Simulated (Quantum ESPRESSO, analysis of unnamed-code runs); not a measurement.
# SnO2 (P4_2/mnm), nudged elastic band: V_O hop (2.9 Å) (q = +2) (Quantum ESPRESSO)

Aim: the barrier of one jump in SnO2 (P4_2/mnm) at charge +2: V_O hop (2.9 Å). The model is a cell of 72 host atoms with 1 O taken out; O is the atom that moves.

Method: Quantum ESPRESSO plane-wave DFT, PBEsol, GBRV 1.5 PBEsol potentials; nudged elastic band between two relaxed defect structures at fixed charge in a uniform background, in Quantum ESPRESSO 7.5.

Report form: the programs' logs are mostly left out.

### Step 1. The structure

The cell holds 71 atoms: 24 Sn and 47 O. Cell: a = 9.507 Å, b = 9.507 Å, c = 9.626 Å, α = 90.0°, β = 90.0°, γ = 90.0°. It derives from SnO2 (space group P4_2/mnm). Nearest the centre at fractional (0.375, 0.472, 0.417): Sn61 at 1.43 Å, O12 at 1.45 Å, O44 at 2.38 Å, Sn7 at 2.57 Å, Sn67 at 2.68 Å, O22 at 2.69 Å, O18 at 2.71 Å, O9 at 2.83 Å. The cell carries charge +2.

The cell's shortest repeat is 9.5 Å.

### Step 2. Relaxation of the start point, charge +2

A barrier is counted from a minimum, so both ends are relaxed first. Small random displacements break the symmetry of the ideal sites, so that the defect can distort if it gains by it. The charge of +2 is set by the electron count, and a uniform background keeps the cell neutral.

File pw.in:

```
&CONTROL
  calculation = 'relax'
  prefix = 'pwscf'
  outdir = './tmp'
  pseudo_dir = './pseudo'
  tprnfor = .true.
  disk_io = 'low'
  nstep = 70
  forc_conv_thr = 0.00078
  etot_conv_thr = 0.0001
/
&SYSTEM
  ibrav = 0
  nat = 71
  ntyp = 2
  ecutwfc = 36
  ecutrho = 288
  nbnd = 312
  occupations = 'fixed'
  tot_charge = 2
  nosym = .true.
/
&ELECTRONS
  conv_thr = 7d-08
  electron_maxstep = 100
  mixing_beta = 0.5
/
&IONS
  ion_dynamics = 'bfgs'
/
ATOMIC_SPECIES
Sn   118.7100 sn_pbesol_v1.4.uspp.F.UPF
O     15.9990 o_pbesol_v1.2.uspp.F.UPF
CELL_PARAMETERS angstrom
   9.5066964961    0.0000000000    0.0000000000
   0.0000000000    9.5066964961    0.0000000000
   0.0000000000    0.0000000000    9.6255699527
ATOMIC_POSITIONS crystal
Sn     0.2500095741    0.2523250888    0.1645594446
Sn    -0.0019956412   -0.0010188278   -0.0021946427
O      0.0970693365    0.4060230700    0.1655931525
O      0.4008060211    0.0987187009    0.1679490836
O      0.1534185438    0.1499293955   -0.0000973117
O      0.3483242859    0.3442535871   -0.0009020812
Sn     0.2479623644    0.2486179379    0.4980504973
Sn    -0.0005631758   -0.0030362490    0.3339751392
[... 59 atom lines left out ...]
O      0.5989922790    0.9042418204    0.8353917317
O      0.9052973533    0.5987013171    0.8319886937
O      0.6505650279    0.6542720952    0.6651834654
O      0.8469153139    0.8483720791    0.6638912148
K_POINTS gamma
```

Started as:

```
OMP_NUM_THREADS=1 mpirun -n 4 pw.x -in pw.in > pw.out
```

Elapsed: 5.4 min, on 4 MPI ranks of Arm Neoverse V1, shared host; peak memory 1.3 GiB.

### Step 3. Relaxation of the start point, charge +2

The ends come first: from an unrelaxed start the top is counted from too high an energy, and the barrier comes out too low. Small random displacements break the symmetry of the ideal sites, so that the defect can distort if it gains by it. The charge of +2 is set by the electron count, and a uniform background keeps the cell neutral. A width of 0.01 eV lets levels that lie close at the Fermi energy share an electron.

File pw.in:

```
&CONTROL
  calculation = 'relax'
  prefix = 'pwscf'
  outdir = './tmp'
  pseudo_dir = './pseudo'
  tprnfor = .true.
  disk_io = 'low'
  nstep = 70
  forc_conv_thr = 0.00078
  etot_conv_thr = 0.0001
/
&SYSTEM
  ibrav = 0
  nat = 71
  ntyp = 2
  ecutwfc = 36
  ecutrho = 288
  nbnd = 312
  occupations = 'smearing'
  smearing = 'fd'
  degauss = 0.00073499
  tot_charge = 2
  nosym = .true.
/
&ELECTRONS
  conv_thr = 7d-08
  electron_maxstep = 100
  mixing_beta = 0.5
/
&IONS
  ion_dynamics = 'bfgs'
/
ATOMIC_SPECIES
Sn   118.7100 sn_pbesol_v1.4.uspp.F.UPF
O     15.9990 o_pbesol_v1.2.uspp.F.UPF
CELL_PARAMETERS angstrom
   9.5066964961    0.0000000000    0.0000000000
   0.0000000000    9.5066964961    0.0000000000
   0.0000000000    0.0000000000    9.6255699527
ATOMIC_POSITIONS crystal
Sn     0.2500095741    0.2523250888    0.1645594446
Sn    -0.0019956412   -0.0010188278   -0.0021946427
[... 4 atom lines left out ...]
Sn     0.2479623644    0.2486179379    0.4980504973
[... 1 atom line left out ...]
O      0.0971321490    0.4028301861    0.4968978411
[... 2 atom lines left out ...]
O      0.3452997592    0.3490833552    0.3317193879
[... 5 atom lines left out ...]
O      0.3440970147    0.3471129506    0.6680152084
[... 3 atom lines left out ...]
O      0.4002582047    0.5955676646    0.1662087920
[... 2 atom lines left out ...]
Sn     0.2489118111    0.7497714304    0.5029168066
[... 2 atom lines left out ...]
O      0.1510701279    0.6553778642    0.3325503892
[... 9 atom lines left out ...]
O      0.5983511654    0.4002508959    0.1664538788
[... 5 atom lines left out ...]
O      0.5986715551    0.4011249413    0.5017639964
[... 16 atom lines left out ...]
Sn     0.4984897239    0.4982609778    0.3354638034
[... 2 atom lines left out ...]
O      0.6520580902    0.6505981029    0.3350063362
[... 2 atom lines left out ...]
Sn     0.4992861542    0.5023736066    0.6647376689
[... 3 atom lines left out ...]
O      0.8469153139    0.8483720791    0.6638912148
K_POINTS gamma
```

Run time: 14 min. Hardware: 4 MPI ranks; peak memory 1.6 GiB.

Relaxation path:

```
step  energy less that of the first step (eV)
   0                                   0.0000
   1                                  -0.9091
   2                                  -1.3861
   3                                  -1.6470
   4                                  -1.8169
   5                                  -1.9247
   6                                  -1.9676
   7                                  -2.0021
   8                                  -2.0250
   9                                  -2.0415
  10                                  -2.0500
  11                                  -2.0551
  12                                  -2.0582
  13                                  -2.0604
  14                                  -2.0619
  15                                  -2.0630
  16                                  -2.0638
  17                                  -2.0643
```

The atoms that moved most (Å):

```
atom      dx      dy      dz  length
Sn67   0.121  -0.143   0.158   0.245
Sn61   0.129  -0.104  -0.162   0.232
Sn25  -0.153   0.161  -0.029   0.224
 O44  -0.118   0.117  -0.018   0.167
 O28   0.103  -0.082   0.065   0.147
 O35   0.057  -0.122  -0.049   0.144
 O34   0.113  -0.058  -0.048   0.136
 O50   0.045  -0.074   0.095   0.128
```

Neighbours of O12 at the end:

```
atom  distance (Å)
Sn61         2.031
 Sn7         2.083
 Sn1         2.122
 O11         2.642
 O44         2.832
 O22         2.852
  O9         2.911
  O3         2.916
 O10         2.965
```

Numbers from this step:

| Quantity | Value |
| --- | --- |
| highest filled level | 9.144 eV |
| lowest empty level | 9.847 eV |
| r.m.s. move of the farther half of the atoms | 0.04383 Å |
| largest move from the ideal geometry of this structure, a common shift of the far atoms taken out | 0.2259 Å |

The relaxation gained 2.064 eV and ended with a largest force component of 0.017 eV/Å.

### Step 4. Relaxation of the end point, charge +2

The end point is relaxed in the same cell and settings, so that the two energies compare. Atoms more than 3.2 Å from the middle of the hop start where the first relaxation left them, the nearer ones on or close to their ideal places, with small random displacements. A width of 0.01 eV lets levels that lie close at the Fermi energy share an electron.

A first try with fixed occupations did not converge, so this run has a small smearing.

File pw.in:

```
&CONTROL
  calculation = 'relax'
  prefix = 'pwscf'
  outdir = './tmp'
  pseudo_dir = './pseudo'
  tprnfor = .true.
  disk_io = 'low'
  nstep = 70
  forc_conv_thr = 0.00078
  etot_conv_thr = 0.0001
/
&SYSTEM
  ibrav = 0
  nat = 71
  ntyp = 2
  ecutwfc = 36
  ecutrho = 288
  nbnd = 312
  occupations = 'smearing'
  smearing = 'fd'
  degauss = 0.00073499
  tot_charge = 2
  nosym = .true.
/
&ELECTRONS
  conv_thr = 7d-08
  electron_maxstep = 100
  mixing_beta = 0.5
/
&IONS
  ion_dynamics = 'bfgs'
/
ATOMIC_SPECIES
Sn   118.7100 sn_pbesol_v1.4.uspp.F.UPF
O     15.9990 o_pbesol_v1.2.uspp.F.UPF
CELL_PARAMETERS angstrom
   9.5066964961    0.0000000000    0.0000000000
   0.0000000000    9.5066964961    0.0000000000
   0.0000000000    0.0000000000    9.6255699527
ATOMIC_POSITIONS crystal
Sn     0.2478836024    0.2505477115    0.1664140841
Sn     0.0057346295   -0.0059785837   -0.0008766833
[... 4 atom lines left out ...]
Sn     0.2491094315    0.2504049958    0.5003816716
[... 1 atom line left out ...]
O      0.0968717236    0.4030533195    0.4989631221
[... 2 atom lines left out ...]
O      0.4029762085    0.5960106139    0.4996883134
[... 5 atom lines left out ...]
O      0.3461227129    0.3473353684    0.6661393045
[... 3 atom lines left out ...]
O      0.4032136373    0.5959001499    0.1667647324
[... 2 atom lines left out ...]
Sn     0.2502247617    0.7499962666    0.5010148994
[... 2 atom lines left out ...]
O      0.1540526193    0.6532263618    0.3336480546
[... 9 atom lines left out ...]
O      0.6011045348    0.3986720030    0.1568076424
[... 5 atom lines left out ...]
O      0.5979383573    0.4029625234    0.4996994457
[... 16 atom lines left out ...]
Sn     0.4990845120    0.5005036387    0.3332135771
[... 2 atom lines left out ...]
O      0.6456196880    0.6544057369    0.3362990398
[... 2 atom lines left out ...]
Sn     0.5004139410    0.5009298322    0.6664043574
[... 3 atom lines left out ...]
O      0.8461454791    0.8460501636    0.6674947876
K_POINTS gamma
```

It took 14 min on 4 MPI ranks; peak memory 1.6 GiB.

Relaxation path:

```
step  energy less that of the first step (eV)
   0                                   0.0000
   1                                  -0.9055
   2                                  -1.4082
   3                                  -1.7134
   4                                  -1.8737
   5                                  -1.9838
   6                                  -2.0294
   7                                  -2.0667
   8                                  -2.0912
   9                                  -2.1065
  10                                  -2.1148
  11                                  -2.1199
  12                                  -2.1232
  13                                  -2.1253
  14                                  -2.1269
  15                                  -2.1281
  16                                  -2.1288
  17                                  -2.1293
```

The atoms that moved most (Å):

```
atom      dx      dy      dz  length
Sn61   0.170   0.150   0.001   0.226
 Sn7  -0.112  -0.125   0.137   0.217
 Sn1  -0.101  -0.126  -0.138   0.213
 O38  -0.124  -0.019   0.152   0.197
 O64   0.148   0.077  -0.028   0.169
 O12  -0.066  -0.096  -0.057   0.130
 O11   0.097   0.084  -0.010   0.129
 O22  -0.067  -0.092   0.059   0.128
```

Neighbours of O12 at the end:

```
atom  distance (Å)
Sn61         2.036
Sn25         2.092
Sn67         2.093
 O44         2.564
 O18         2.867
 O28         2.887
 O34         2.906
 O29         2.935
 O70         2.976
 O35         2.992
```

This step gave:

| Item | Value |
| --- | --- |
| highest filled level | 9.143 eV |
| lowest empty level | 9.848 eV |
| r.m.s. move of the farther half of the atoms | 0.04524 Å |
| largest move from the ideal geometry of this structure, a common shift of the far atoms taken out | 0.2257 Å |

The relaxation gained 2.129 eV and ended with a largest force component of 0.019 eV/Å. The end lies within 1 meV of the start.

### Step 5. Nudged elastic band, charge +2

3 movable images are laid between the ends by interpolation. Each image feels the true force across the path and a spring force along it. The highest image is set to climb to the top of the path.

This step: Quantum ESPRESSO plane-wave DFT, PBEsol, GBRV 1.5 PBEsol potentials; nudged elastic band between two relaxed defect structures at fixed charge in a uniform background.

File neb.in:

```
BEGIN
BEGIN_PATH_INPUT
&PATH
  restart_mode = 'from_scratch'
  string_method = 'neb'
  nstep_path = 45
  ds = 1.5
  opt_scheme = 'broyden'
  num_of_images = 5
  k_max = 0.3
  k_min = 0.2
  CI_scheme = 'auto'
  path_thr = 0.06
/
END_PATH_INPUT
BEGIN_ENGINE_INPUT
&CONTROL
  prefix = 'pwscf'
  outdir = './tmp'
  pseudo_dir = './pseudo'
  disk_io = 'low'
/
&SYSTEM
  ibrav = 0
  nat = 71
  ntyp = 2
  ecutwfc = 36
  ecutrho = 288
  nbnd = 312
  occupations = 'smearing'
  smearing = 'fd'
  degauss = 0.00073499
  tot_charge = 2
  nosym = .true.
/
&ELECTRONS
  conv_thr = 7d-08
  electron_maxstep = 100
  mixing_beta = 0.5
/
ATOMIC_SPECIES
Sn   118.7100 sn_pbesol_v1.4.uspp.F.UPF
O     15.9990 o_pbesol_v1.2.uspp.F.UPF
CELL_PARAMETERS angstrom
   9.5066964961    0.0000000000    0.0000000000
   0.0000000000    9.5066964961    0.0000000000
   0.0000000000    0.0000000000    9.6255699527
BEGIN_POSITIONS
FIRST_IMAGE
ATOMIC_POSITIONS crystal
Sn     0.2481074481    0.2505897479    0.1661744663
Sn     0.0052033121   -0.0058535231   -0.0000965946
O      0.0963761378    0.4046264497    0.1673054695
O      0.3999027752    0.0955908520    0.1683954039
O      0.1528726583    0.1516204436   -0.0000809523
O      0.3462541562    0.3469427733   -0.0000968787
Sn     0.2483159703    0.2495995835    0.4999070696
Sn    -0.0053205704    0.0047378066    0.3314268384
O      0.0929432134    0.3999187418    0.4998608123
O      0.3998607940    0.0954108509    0.4998990643
O      0.1519690802    0.1551375628    0.3330830373
O      0.3461258974    0.3539328733    0.3358970639
Sn     0.2481589786    0.2506041332    0.8336349603
Sn    -0.0053471002    0.0047561354    0.6683103739
O      0.0964496569    0.4046829402    0.8325649850
O      0.3999655942    0.0956623116    0.8313625362
O      0.1519923794    0.1551147409    0.6667879796
O      0.3460553520    0.3539488945    0.6639240562
Sn     0.2510865703    0.7483572836    0.1677537378
Sn    -0.0011874783    0.5014367874   -0.0000795512
O      0.0986609825    0.9012826784    0.1715382512
O      0.4045392601    0.5945594542    0.1686833010
O      0.1547821233    0.6524191356   -0.0000426775
O      0.3472958548    0.8442999873   -0.0000909208
Sn     0.2328558749    0.7667261806    0.4999212019
Sn    -0.0010499798    0.4990566304    0.3337896629
O      0.0878173705    0.9121805401    0.4998418068
O      0.1619338015    0.6467757910    0.3393095287
O      0.3532628982    0.8369062510    0.3393492768
Sn     0.2511141904    0.7482573675    0.8320890006
Sn    -0.0010840486    0.4991282608    0.6660302294
O      0.0985631566    0.9011141944    0.8283100675
O      0.4045284812    0.5945202960    0.8311764059
O      0.1621387525    0.6465495541    0.6604020295
O      0.3531885917    0.8370407345    0.6604953392
Sn     0.7533238934    0.2460240280    0.1643937915
Sn     0.4980031127    0.0004744988   -0.0001447934
O      0.6012869296    0.3985233468    0.1565930503
O      0.9040607920    0.0948765708    0.1638976505
O      0.6542523300    0.1495145634   -0.0000780953
O      0.8502225937    0.3447482475   -0.0001485965
Sn     0.7485085896    0.2508599609    0.4998849757
Sn     0.5002888725    0.0005337961    0.3337557799
O      0.5862570403    0.4133974524    0.4998928358
O      0.8993823856    0.0995116107    0.4999077249
O      0.6477831883    0.1602311203    0.3333636862
O      0.8395402049    0.3512043270    0.3333138198
Sn     0.7533659744    0.2460293721    0.8353569222
Sn     0.5003026897    0.0005281126    0.6660205650
O      0.6012042803    0.3984462700    0.8432167922
O      0.9040803019    0.0948378871    0.8358803527
O      0.6477580480    0.1602158925    0.6664015265
O      0.8396287013    0.3511465988    0.6664301497
Sn     0.7488446148    0.7512614168    0.1661974457
Sn     0.4975365483    0.5018857898   -0.0000702720
O      0.5952609101    0.9034327000    0.1672873755
O      0.9033340707    0.5990387607    0.1684557962
O      0.6520949088    0.6535435381   -0.0001308818
O      0.8482123093    0.8459928079   -0.0001609529
Sn     0.7497363320    0.7510061037    0.4998723792
Sn     0.5120867547    0.4873525379    0.3186574911
O      0.5999302839    0.9069142416    0.4998955328
O      0.9035399546    0.5990557841    0.4999588126
O      0.6451551089    0.6536060717    0.3358852653
O      0.8447863923    0.8469959330    0.3330568323
Sn     0.7488978161    0.7512316648    0.8335628333
Sn     0.5120407130    0.4873367135    0.6811444681
O      0.5951719538    0.9033324884    0.8324371561
O      0.9033998851    0.5990083008    0.8313318530
O      0.6452048316    0.6535065533    0.6639085359
O      0.8447864039    0.8469064497    0.6666965163
INTERMEDIATE_IMAGE
ATOMIC_POSITIONS crystal
Sn     0.2451025735    0.2472258894    0.1625335332
Sn     0.0027242528   -0.0054452065   -0.0006442890
[... 69 atom lines left out ...]
INTERMEDIATE_IMAGE
ATOMIC_POSITIONS crystal
Sn     0.2421863058    0.2439707929    0.1590166618
Sn     0.0003041568   -0.0050490783   -0.0011805446
[... 69 atom lines left out ...]
INTERMEDIATE_IMAGE
ATOMIC_POSITIONS crystal
Sn     0.2392759545    0.2407220668    0.1555234359
Sn    -0.0021302781   -0.0046706322   -0.0017147983
[... 69 atom lines left out ...]
LAST_IMAGE
ATOMIC_POSITIONS crystal
Sn     0.2362722164    0.2373668771    0.1519254599
Sn    -0.0046194120   -0.0042592534   -0.0022658237
[... 4 atom lines left out ...]
Sn     0.2362934933    0.2372910878    0.5144637107
[... 1 atom line left out ...]
O      0.1033470699    0.4036902608    0.4973142085
[... 2 atom lines left out ...]
O      0.3950180506    0.5859618261    0.4936682093
[... 5 atom lines left out ...]
O      0.3441814352    0.3440906586    0.6643870279
[... 3 atom lines left out ...]
O      0.3951938636    0.5862740532    0.1727832814
[... 2 atom lines left out ...]
Sn     0.2484312481    0.7500260695    0.4993169973
[... 2 atom lines left out ...]
O      0.1484843100    0.6568698240    0.3331754937
[... 9 atom lines left out ...]
O      0.5870513218    0.3967915498    0.1724979968
[... 5 atom lines left out ...]
O      0.5870871843    0.3966550205    0.4938491223
[... 16 atom lines left out ...]
Sn     0.5159655277    0.5163143841    0.3332148576
[... 2 atom lines left out ...]
O      0.6602153248    0.6625852707    0.3332859827
[... 2 atom lines left out ...]
Sn     0.4975885800    0.4980251726    0.6653148878
[... 3 atom lines left out ...]
O      0.8446627825    0.8446321511    0.6691660554
END_POSITIONS
K_POINTS gamma
END_ENGINE_INPUT
END
```

Started as:

```
OMP_NUM_THREADS=1 mpirun -n 4 neb.x -ni 2 -inp neb.in > neb.out
```

It took 56 min on 4 MPI ranks; peak memory 2.5 GiB; 3.7 h of CPU time.

Images along the path:

```
image  path (Å)  energy (eV)     O12: x, y, z (Å)
    0     0.000       0.0000  3.291, 3.365, 3.233
    1     0.919       0.8584  3.172, 4.000, 3.728
    2     1.679       1.2433  3.294, 4.462, 4.247
    3     2.369       0.7084  3.451, 4.976, 4.533
    4     3.212       0.0004  3.755, 5.571, 4.752
```

This step gave:

```yaml
barrier_forward: 1.243 eV
barrier_backward: 1.243 eV
end_less_start: 3.93e-4 eV
hop_length: 2.718 Å
```

The band met its tolerance of 0.06 eV/Å after 13 iterations, with image 2 on top (the start counts as 0). O12, which moves farthest between the ends, has 3 Sn at 2.03 to 2.12 Å nearest at the start and 2 Sn at 1.98 to 2.21 Å at the top.

### Step 6. Summary of results

```
barrier forward                         : 1.24 eV
barrier backward                        : 1.24 eV
end less start                          : 0.00 eV
hop length                              : 2.72 Å
band iterations, as the log counts them : 13
```

In words: The top of the band lies 1.24 eV above the start and 1.24 eV above the end. With an assumed prefactor of 1e13 per second it gives one hop a second along this one path at about 480 K; whether such hops link up through the crystal wasn't checked. The order of the top as a saddle was not checked for all atoms, so a bent path could be lower. No image-charge correction is applied; it largely cancels along a path if the charge stays localised alike. What this leaves open: sampling at the zone centre alone can move energies of charged and open-shell states by tenths of an eV or more in cells of this size; spin–orbit coupling, which can matter with heavy atoms, is left out. The cutoff of 36 Ry is under the 40 Ry advised for these potentials.

[Logs are printed without paths, hosts, clocks, repeated set-up lines and the standing remarks that a program may print on its own settings, such as how far it seeks lower states.]

[Hosts, paths, dates, database ids (printed as entryN), source tags and the programs' standing remarks are cut or masked in the printed files.]
